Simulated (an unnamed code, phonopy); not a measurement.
# LiF (Griceite): free energy at 0 K against volume, fitted and tested on a withheld row

System: LiF (Griceite), 1 Li and 1 F in the cell, space group Fm-3m. From the study “LiF (Griceite, Fm-3m): thermal expansion from first principles”.

Method: DFT LDA, scalar-relativistic, plane waves, PAW (unnamed code).

Results; the value marked ? is withheld:

| volume (Å³/atom) | free energy at 0 K (meV/atom) |
| --- | --- |
| 7.467 | 6.00 |
| 7.5796 | 4.94 |
| 7.672 | 4.73 |
| 7.8827 | 6.29 |
| 8.0991 | 10.50 |
| 8.3214 | 17.19 |
| 8.5499 | ? |

Q: Fit the rows given and predict the free energy at 0 K at volume = 8.5499 Å³/atom.

**Law.** Energy against volume follows the Birch–Murnaghan form, which is a polynomial in the Eulerian strain: third order, a cubic in t = (V/7.8827)^(−2/3) − 1. In symbols, E = c0 + c1 t + c2 t² + c3 t³, with free energy at 0 K in meV/atom.

**Fit.** Least squares on 6 rows gives c0 = 6.2902, c1 = -161.34, c2 = 4144.66 and c3 = 760.747.

| volume (Å³/atom) | t | computed | fit | computed − fit |
| --- | --- | --- | --- | --- |
| 7.467 | 0.036778 | 6.00 | 6.000 | 0.000 |
| 7.5796 | 0.026485 | 4.94 | 4.939 | 0.001 |
| 7.672 | 0.018226 | 4.73 | 4.731 | -0.001 |
| 7.8827 | 0 | 6.29 | 6.290 | 0.000 |
| 8.0991 | -0.017893 | 10.50 | 10.500 | 0.000 |
| 8.3214 | -0.035463 | 17.19 | 17.190 | 0.000 |

The slope vanishes at t = 0.01936, so the minimum lies at V = 7.8827 × (1 + t)^(−3/2) = 7.659 Å³/atom. There B = V d²E/dV² = (4/9)(1 + t)² (d²E/dt²) / V = 80.9 GPa.

**Prediction.** At volume = 8.5499 Å³/atom, t = -0.052725, so the law predicts 26.207 meV/atom. The computed value is 26.19 meV/atom, 0.017 below the prediction. The row lies beyond the fitted rows, so this is an extrapolation.

Wall times in the study that this comes from, which may hold more runs than are used here (unnamed code, LDA, LiF, 2 atoms), all on 4 threads of Arm Neoverse V1, shared host:

| run | k-mesh | cutoff | q-mesh | runs | wall time |
| --- | --- | --- | --- | --- | --- |
| SCF | 8×8×8 | 420 eV | – | 1 | 0.26 s |
| cell relaxation | 10×10×10 | 420 eV | – | 2 | 0.57 to 2.2 s each |
| cell relaxation | 12×12×12 | 420 eV | – | 1 | 0.66 s |
| DFPT phonons and thermal expansion | 12×12×12 | 487.2 eV | 2×2×2 | 1 | 72 s |

[Hosts, paths, dates, database ids (printed as entryN), source tags and the programs' standing remarks are cut or masked in the printed files.]

[A step with changed settings may run another functional than the one named; its input shows which.]
